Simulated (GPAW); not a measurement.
## Ba2Fe2Se2OF2: which magnetic order is lowest

Wanted: the moments of Ba2Fe2Se2OF2 and the energy of each order that was tried.

Method: PBE with U = 4.5 eV on Fe d; plane waves with GPAW's PAW setups, scalar-relativistic, in GPAW 26.7.0.

## Step 1: Set-up

Symmetry: I4/mmm, No. 139, tetragonal system. Conventional cell: a = 4.195 Å, b = 4.195 Å, c = 19.522 Å, α = 90.00°, β = 90.00°, γ = 90.00°. Nearest to Ba lie 4 F at 2.62 Å and 1 O at 3.31 Å and 4 Se at 3.35 Å. Nearest to Fe lie 2 O at 2.10 Å and 4 Se at 2.73 Å. Nearest to Se lie 4 Fe at 2.73 Å and 4 Ba at 3.35 Å. Nearest to O lie 4 Fe at 2.10 Å and 2 Ba at 3.31 Å. F has 4 Ba at 2.62 Å nearest. Farther neighbours and most contacts between anions are not listed.

Coordinates:

```cif
data_structure
_symmetry_space_group_name_H-M 'I4/mmm'
_symmetry_Int_Tables_number 139
_cell_length_a 4.1946
_cell_length_b 4.1946
_cell_length_c 19.5220
_cell_angle_alpha 90.000
_cell_angle_beta 90.000
_cell_angle_gamma 90.000
_cell_volume 343.48
loop_
_atom_site_label
_atom_site_type_symbol
_atom_site_symmetry_multiplicity
_atom_site_Wyckoff_symbol
_atom_site_fract_x
_atom_site_fract_y
_atom_site_fract_z
_atom_site_occupancy
Ba1 Ba 4 e 0.50000 0.50000 0.16943 1
Fe1 Fe 4 c 0.50000 0.00000 0.00000 1
Se1 Se 4 e 0.00000 0.00000 0.08982 1
O1 O 2 b 0.50000 0.50000 0.00000 1
F1 F 4 d 0.50000 0.00000 0.25000 1
```

## Step 2: Start 1: ferro ++

The parallel start comes first: it fits the smallest cell, keeps the most symmetry and shows whether parallel moments form. A Hubbard term is added for the open shell, at a value in common use.

Contents of order1.py:

```python
import json
import numpy as np
from ase import Atoms
from ase.parallel import paropen, parprint
from gpaw import GPAW

atoms = Atoms(['Ba', 'Ba', 'Fe', 'Fe', 'Se', 'Se', 'O', 'F', 'F'],
    cell=[[-2.0973, 2.0973, 9.761],
         [2.0973, -2.0973, 9.761],
         [2.0973, 2.0973, -9.761]],
    scaled_positions=[[0.669425, 0.669425, 0.0],
         [0.330575, 0.330575, 0.0],
         [0.0, 0.5, 0.5],
         [0.5, 0.0, 0.5],
         [0.08982, 0.08982, 0.0],
         [0.91018, 0.91018, 0.0],
         [0.5, 0.5, 0.0],
         [0.25, 0.75, 0.5],
         [0.75, 0.25, 0.5]],
    pbc=True,
    magmoms=[0.0, 0.0, 4.0, 4.0, 0.0, 0.0, 0.0, 0.0, 0.0])
atoms.calc = GPAW(mode={'name': 'pw', 'ecut': 700},
    xc='PBE',
    kpts={'size': (8, 8, 8), 'gamma': True},
    occupations={'name': 'fermi-dirac', 'width': 0.05},
    convergence={'density': 1e-05, 'energy': 1e-05},
    maxiter=200,
    setups={'Fe': ':d,4.5'},
    symmetry={'tolerance': 1e-4},
    txt='order1.txt')
e = atoms.get_potential_energy(force_consistent=True)
res = {'free_energy': e, 'energy_sigma0': atoms.get_potential_energy(), 'fermi_energy': atoms.calc.get_fermi_level()}
res['moments'] = atoms.get_magnetic_moments().tolist()
res['total'] = atoms.get_magnetic_moment()
parprint('site moments (muB):', np.round(res['moments'], 3))
parprint(f"total moment: {res['total']:.3f} muB")
parprint(f'free energy: {e:.6f} eV')
atoms.calc.write('order1.gpw')
with paropen('results.json', 'w') as f:
    json.dump(res, f)
```

Launch:

```console
> OMP_NUM_THREADS=1 mpirun -n 4 gpaw python order1.py > order1.log
```

Log:

```text
UserWarning: The angles between your unit-cell vectors are 156.3, 156.3 and 33.8 degrees.  Results may be wrong!  Please Niggli-reduce your unit-cell so that the angles are closer to 90 degrees:

  from ase.build import niggli_reduce
  niggli_reduce(atoms)

UserWarning: The angles between your unit-cell vectors are 156.3, 156.3 and 33.8 degrees.  Results may be wrong!  Please Niggli-reduce your unit-cell so that the angles are closer to 90 degrees:

  from ase.build import niggli_reduce
  niggli_reduce(atoms)

UserWarning: The angles between your unit-cell vectors are 156.3, 156.3 and 33.8 degrees.  Results may be wrong!  Please Niggli-reduce your unit-cell so that the angles are closer to 90 degrees:

  from ase.build import niggli_reduce
  niggli_reduce(atoms)

UserWarning: The angles between your unit-cell vectors are 156.3, 156.3 and 33.8 degrees.  Results may be wrong!  Please Niggli-reduce your unit-cell so that the angles are closer to 90 degrees:

  from ase.build import niggli_reduce
  niggli_reduce(atoms)

site moments (muB): [7.000e-03 7.000e-03 3.581e+00 3.581e+00 6.100e-02 6.100e-02 1.300e-01
 2.000e-03 2.000e-03]
total moment: 8.000 muB
free energy: -53.462895 eV

--- order1.txt ---
Input parameters:
  mode=PW(ecut=700),
  convergence={'density': 1e-05, 'energy': 1e-05},
  kpts=MonkhorstPack(size=(8, 8, 8), gamma=True),
  maxiter=200,
  occupations=Occupations(name='fermi-dirac', width=0.05),
  setups={'Fe': ':d,4.5'},
  symmetry=Symmetry(tolerance=0.0001),
  xc=XC(name='PBE')

Diagonalizing LCAO Hamiltonian
Converting LCAO to pw mode

       Se

       Ba

       O

       Ba
         F
            F

       Se
         Fe
            Fe

Atoms  # Å, Bohr magnetons
|   | symbol |         x |         y |         z |    initial magnetic moments |
|---|--------|-----------|-----------|-----------|-----------------------------|
| 0 |     Ba |  0.000000 | -0.000000 | 13.068515 | ( 0.0000,  0.0000,  0.0000) |
| 1 |     Ba | -0.000000 |  0.000000 |  6.453485 | ( 0.0000,  0.0000,  0.0000) |
| 2 |     Fe |  2.097300 |  0.000000 |  0.000000 | ( 0.0000,  0.0000,  4.0000) |
| 3 |     Fe |  0.000000 |  2.097300 |  0.000000 | ( 0.0000,  0.0000,  4.0000) |
| 4 |     Se | -0.000000 |  0.000000 |  1.753466 | ( 0.0000,  0.0000,  0.0000) |
| 5 |     Se |  0.000000 | -0.000000 | 17.768534 | ( 0.0000,  0.0000,  0.0000) |
| 6 |      O |  0.000000 |  0.000000 |  9.761000 | ( 0.0000,  0.0000,  0.0000) |
| 7 |      F |  2.097300 |  0.000000 |  4.880500 | ( 0.0000,  0.0000,  0.0000) |
| 8 |      F |  0.000000 |  2.097300 |  4.880500 | ( 0.0000,  0.0000,  0.0000) |

Unit cell  # Å
| periodic |         x |         y |         z |   lengths |     angles |
|----------|-----------|-----------|-----------|-----------|------------|
|      yes | -2.097300 |  2.097300 |  9.761000 | 10.201689 | 156.272670 |
|      yes |  2.097300 | -2.097300 |  9.761000 | 10.201689 | 156.272670 |
|      yes |  2.097300 |  2.097300 | -9.761000 | 10.201689 |  33.804423 |

Number of symmetries: 16

BZ-sampling:
  Number of BZ points: 512
  Number of IBZ points: 59

  Monkhorst-Pack size: [8, 8, 8]
  Monkhorst-Pack shift: [0.0625, 0.0625, 0.0625]

K-points  # in reciprocal-cell coordinates
|     |                                coordinates |     weight |
|-----|--------------------------------------------|------------|
|   0 | (  0.00000000,   0.00000000,   0.00000000) | 0.00195312 |
|   1 | (  0.12500000,  -0.12500000,   0.00000000) | 0.00781250 |
|   2 | (  0.12500000,  -0.12500000,   0.12500000) | 0.00781250 |
|   3 | (  0.12500000,   0.00000000,   0.00000000) | 0.01562500 |
|   4 | (  0.12500000,   0.12500000,  -0.12500000) | 0.00390625 |
|   5 | (  0.25000000,  -0.25000000,   0.00000000) | 0.00781250 |
|   6 | (  0.25000000,  -0.25000000,   0.12500000) | 0.01562500 |
|   7 | (  0.25000000,  -0.25000000,   0.25000000) | 0.00781250 |
|   8 | (  0.25000000,  -0.12500000,   0.00000000) | 0.03125000 |
|   9 | (  0.25000000,  -0.12500000,   0.12500000) | 0.01562500 |
| ... |                                            |            |
|  58 | (  0.50000000,   0.50000000,   0.50000000) | 0.00195312 |

Plane wave coefficients: 7252
Cutoff: 700.0 eV

Spin-components: 2 (collinear spins)
Bands:           48
Projectors:      49
Spin-degeneracy: 1
Datatype:        complex128

Parallelization:
  kpt:    4
  domain: 1
  band:   1

Density:
  Valence electrons: 68.0
  Components: 2
  Grid points: [63 63 63]
  Charge: 0.0  # |e|

Potential:
  Grid points: [63 63 63]

species:
  Ba:
    name:    Barium
    Z:       56.0
    valence: 10
    core:    46
    charge:  0.0  # [|e|]
    compensation charges:
      type: gauss
      rc: 0.37  # [Å]
      lmax: 2
    cutoffs:
      filter: 2.06  # [Å]
      core: 2.33  # [Å]
    projectors
    | kind |    occ | energy [eV] | rcut [Å] |
    |------|--------|-------------|----------|
    |   5s |  2.000 |     -33.644 |    1.164 |
    |   6s |  2.000 |      -3.229 |    1.164 |
    |   5p |  6.000 |     -18.744 |    1.164 |
    |    p |        |       0.000 |    1.164 |
    |    d |        |       0.000 |    1.164 |
    |    d |        |      27.211 |    1.164 |

    Using partial waves for Ba as LCAO basis

  Fe:
    name:    Iron
    Z:       26.0
    valence: 8
    core:    18
    charge:  0.0  # [|e|]
    Hubbard: {U: 4.5,  # eV
              l: 2,
              scale: True}
    compensation charges:
      type: gauss
      rc: 0.33  # [Å]
      lmax: 2
    cutoffs:
      filter: 2.06  # [Å]
      core: 2.67  # [Å]
    projectors
    | kind |    occ | energy [eV] | rcut [Å] |
    |------|--------|-------------|----------|
    |   4s |  2.000 |      -5.291 |    1.164 |
    |   4p |  0.000 |      -1.326 |    1.058 |
    |   3d |  6.000 |      -7.505 |    1.058 |
    |    s |        |      21.920 |    1.164 |
    |    p |        |      25.885 |    1.058 |
    |    d |        |      19.706 |    1.058 |

    Using partial waves for Fe as LCAO basis

  Se:
    name:    Selenium
    Z:       34.0
    valence: 6
    core:    28
    charge:  0.0  # [|e|]
    compensation charges:
      type: gauss
      rc: 0.27  # [Å]
      lmax: 2
    cutoffs:
      filter: 1.77  # [Å]
      core: 2.67  # [Å]
    projectors
    | kind |    occ | energy [eV] | rcut [Å] |
    |------|--------|-------------|----------|
    |   4s |  2.000 |     -17.277 |    0.847 |
    |   4p |  4.000 |      -6.512 |    1.005 |
    |    s |        |       9.935 |    0.847 |
    |    p |        |      20.699 |    1.005 |
    |    d |        |       0.000 |    0.847 |

    Using partial waves for Se as LCAO basis

  O:
    name:    Oxygen
    Z:       8.0
    valence: 6
    core:    2
    charge:  0.0  # [|e|]
    compensation charges:
      type: gauss
      rc: 0.21  # [Å]
      lmax: 2
    cutoffs:
      filter: 1.17  # [Å]
      core: 0.83  # [Å]
    projectors
    | kind |    occ | energy [eV] | rcut [Å] |
    |------|--------|-------------|----------|
    |   2s |  2.000 |     -23.961 |    0.688 |
    |   2p |  4.000 |      -9.029 |    0.598 |
    |    s |        |       3.251 |    0.688 |
    |    p |        |      18.182 |    0.598 |
    |    d |        |       0.000 |    0.619 |

    Using partial waves for O as LCAO basis

  F:
    name:    Fluorine
    Z:       9.0
    valence: 7
    core:    2
    charge:  0.0  # [|e|]
    compensation charges:
      type: gauss
      rc: 0.20  # [Å]
      lmax: 2
    cutoffs:
      filter: 1.14  # [Å]
      core: 0.74  # [Å]
    projectors
    | kind |    occ | energy [eV] | rcut [Å] |
    |------|--------|-------------|----------|
    |   2s |  2.000 |     -29.898 |    0.635 |
    |   2p |  5.000 |     -11.110 |    0.635 |
    |    s |        |      -2.687 |    0.635 |
    |    p |        |      16.102 |    0.635 |
    |    d |        |       0.000 |    0.635 |

    Using partial waves for F as LCAO basis

Reference energy: -651470.672355  # eV

eigensolver:
  PPCG
  Converge bands: occupied
  niter=2

density mixing:
  MSR1-Mixer
  Pratt-step length: 0.05
  Maximum mixing coefficient: 0.75
  Old densities: 10
  SVD Regularization: 0.005
  Good broyden scale: 1.0
  Trust region scale: 1.0
  Backstep threshold: 4.0
  History deletion threshold: 6.0
  Fourier metric: weight=20.0, sigma=0.015

occupation numbers:
  Fermi-Dirac:
    width: 0.0500  # eV

poisson solver:
  ecut: 5600.0  # eV

xc functional:
  name: PBE with 2 nearest neighbor stencil

convergence criteria:
- Maximum integral of absolute [dens]ity change: 1e-05 electrons / valence electron
- Maximum [total energy] change in last 3 cyles: 1e-05 eV / valence electron
- Maximum integral of absolute [eigenst]ate change: 4e-08 eV^2 / valence electron
maximum number of iterations: 200

SCF iterations
|iter     |      energy | eigst |  dens |  magmom |
|---------|-------------|-------|-------|---------|
|iter:   1|       0s |  -53.040008 | +0.16 |       |  +8.0287|
|iter:   2|      51s |  -52.754840 | -1.08 | -1.02 |  +8.0272|
|iter:   3|      99s |  -53.289571 | -0.38 | -1.06 |  +8.0146|
|iter:   4|     155s |  -51.997867 | -1.28 | -1.11 |  +7.9795|
|iter:   5|     215s |  -52.512049 | -1.97 | -1.37 |  +7.9988|
|iter:   6|     274s |  -53.297477 | -2.01 | -1.56 |  +8.0146|
|iter:   7|     327s |  -53.451773 | -2.40 | -1.98 |  +8.0154|
|iter:   8|     380s |  -53.456897 | -3.23 | -2.30 |  +8.0086|
|iter:   9|     436s |  -53.462432 | -3.40 | -2.53 |  +8.0024|
|iter:  10|     492s |  -53.462818 | -4.07 | -2.86 |  +8.0004|
|iter:  11|     546s |  -53.462837c| -5.04 | -3.33 |  +7.9998|
|iter:  12|     602s |  -53.462889c| -5.73 | -3.60 |  +8.0000|
|iter:  13|     659s |  -53.462894c| -6.57 | -4.12 |  +8.0000|
|iter:  14|     720s |  -53.462895c| -7.41c| -4.68 |  +8.0000|
|iter:  15|     768s |  -53.462895c| -7.59c| -5.03c|  +8.0000|

Converged in 15 steps
Energy contributions relative to reference atoms: (reference = -651470.672355)

Energy contributions:
  Kinetic:         118.893509
  Coulomb:        -103.550359
  Zero:              0.261802
  External:          0.000000
  Xc:              -69.067847
  Entropy:          -0.000000
  Spinorbit:         0.000000
  ----------------------------
  Free energy:     -53.462895
  Extrapolated:    -53.462895

dipole moment: (-46.695732, -46.695732, 170.673099)  # |e|*Ang

Total magnetic moment: (0.000000, 0.000000, 8.000006)

Local magnetic moments
|        x |        y |        z |
|----------|----------|----------|
| 0.000000 | 0.000000 | 0.007480 |  # Ba   0
| 0.000000 | 0.000000 | 0.007480 |  # Ba   1
| 0.000000 | 0.000000 | 3.581063 |  # Fe   2
| 0.000000 | 0.000000 | 3.581063 |  # Fe   3
| 0.000000 | 0.000000 | 0.061337 |  # Se   4
| 0.000000 | 0.000000 | 0.061337 |  # Se   5
| 0.000000 | 0.000000 | 0.130429 |  # O    6
| 0.000000 | 0.000000 | 0.001770 |  # F    7
| 0.000000 | 0.000000 | 0.001770 |  # F    8

Fermi level: 7.621
Eigenvalues  # (at kpt = [0.000, 0.000, 0.000])
| band index |      eig [eV] | occ [0-1] |      eig [eV] | occ [0-1] |
|------------|---------------|-----------|---------------|-----------|
|          0 |       -19.842 |     1.000 |       -19.833 |     1.000 |
|        ... |               |           |               |           |
|         26 |         2.564 |     1.000 |         5.846 |     1.000 |
|         27 |         2.623 |     1.000 |         5.890 |     1.000 |
|         28 |         2.998 |     1.000 |         5.890 |     1.000 |
|         29 |         2.998 |     1.000 |         6.142 |     1.000 |
|         30 |         3.576 |     1.000 |         8.406 |     0.000 |
|         31 |         3.707 |     1.000 |         9.404 |     0.000 |
|         32 |         4.590 |     1.000 |         9.594 |     0.000 |
|         33 |         5.753 |     1.000 |        10.097 |     0.000 |
|         34 |         5.753 |     1.000 |        10.215 |     0.000 |
|         35 |         6.013 |     1.000 |        10.215 |     0.000 |
|         36 |         6.580 |     1.000 |        10.745 |     0.000 |
|         37 |         6.580 |     1.000 |        10.781 |     0.000 |
|         38 |         9.504 |     0.000 |        11.332 |     0.000 |
|         39 |         9.737 |     0.000 |        11.332 |     0.000 |
|         40 |         9.792 |     0.000 |        11.470 |     0.000 |
|         41 |        11.738 |     0.000 |        11.805 |     0.000 |
|        ... |               |           |               |           |
|         47 |        13.658 |     0.000 |        14.386 |     0.000 |

Gap: 1.692 eV
Transition (v -> c):
  (s=0, k=16, n=37, [0.38, -0.38, 0.12]) -> (s=1, k=0, n=30, [0.00, 0.00, 0.00])
Direct/indirect transitions are different
Direct gap: 1.811 eV
Transition at: (s=0->1, k=58, n=37, [0.50, 0.50, 0.50])
```

It took 14 min on 4 MPI ranks of Intel Xeon 6975P-C (Granite Rapids), shared host; peak memory 4.1 GiB; 58 min of CPU time.

The program warns that the cell vectors are strongly skewed. A reduced cell would be the safer input.

Spin moment in the augmentation sphere by atom:

| atom | spin moment in the augmentation sphere (μB) |
| --- | --- |
| Ba1 | 0.01 |
| Ba2 | 0.01 |
| Fe3 | 3.58 |
| Fe4 | 3.58 |
| Se5 | 0.06 |
| Se6 | 0.06 |
| O7 | 0.13 |
| F8 | 0.00 |
| F9 | 0.00 |

This step gave:

| Item | Value |
| --- | --- |
| magnetization | 8.000 μB |
| final state | ferromagnetic |

After 15 cycles the largest moment stands at 3.58 μB.

(Continued in part 2 of 2.)

[Logs and program files are shortened in this print: banners, set-up blocks, solver, clock and traceback lines can be left out without a mark of their own.]

[Logs are printed without paths, hosts, clocks, repeated set-up lines and the standing remarks that a program may print on its own settings, such as how far it seeks lower states.]

[Hosts, paths, dates, database ids (printed as entryN), source tags and the programs' standing remarks are cut or masked in the printed files.]

[Where a cell is said to come from a database of computed structures, the database is the Materials Project.]
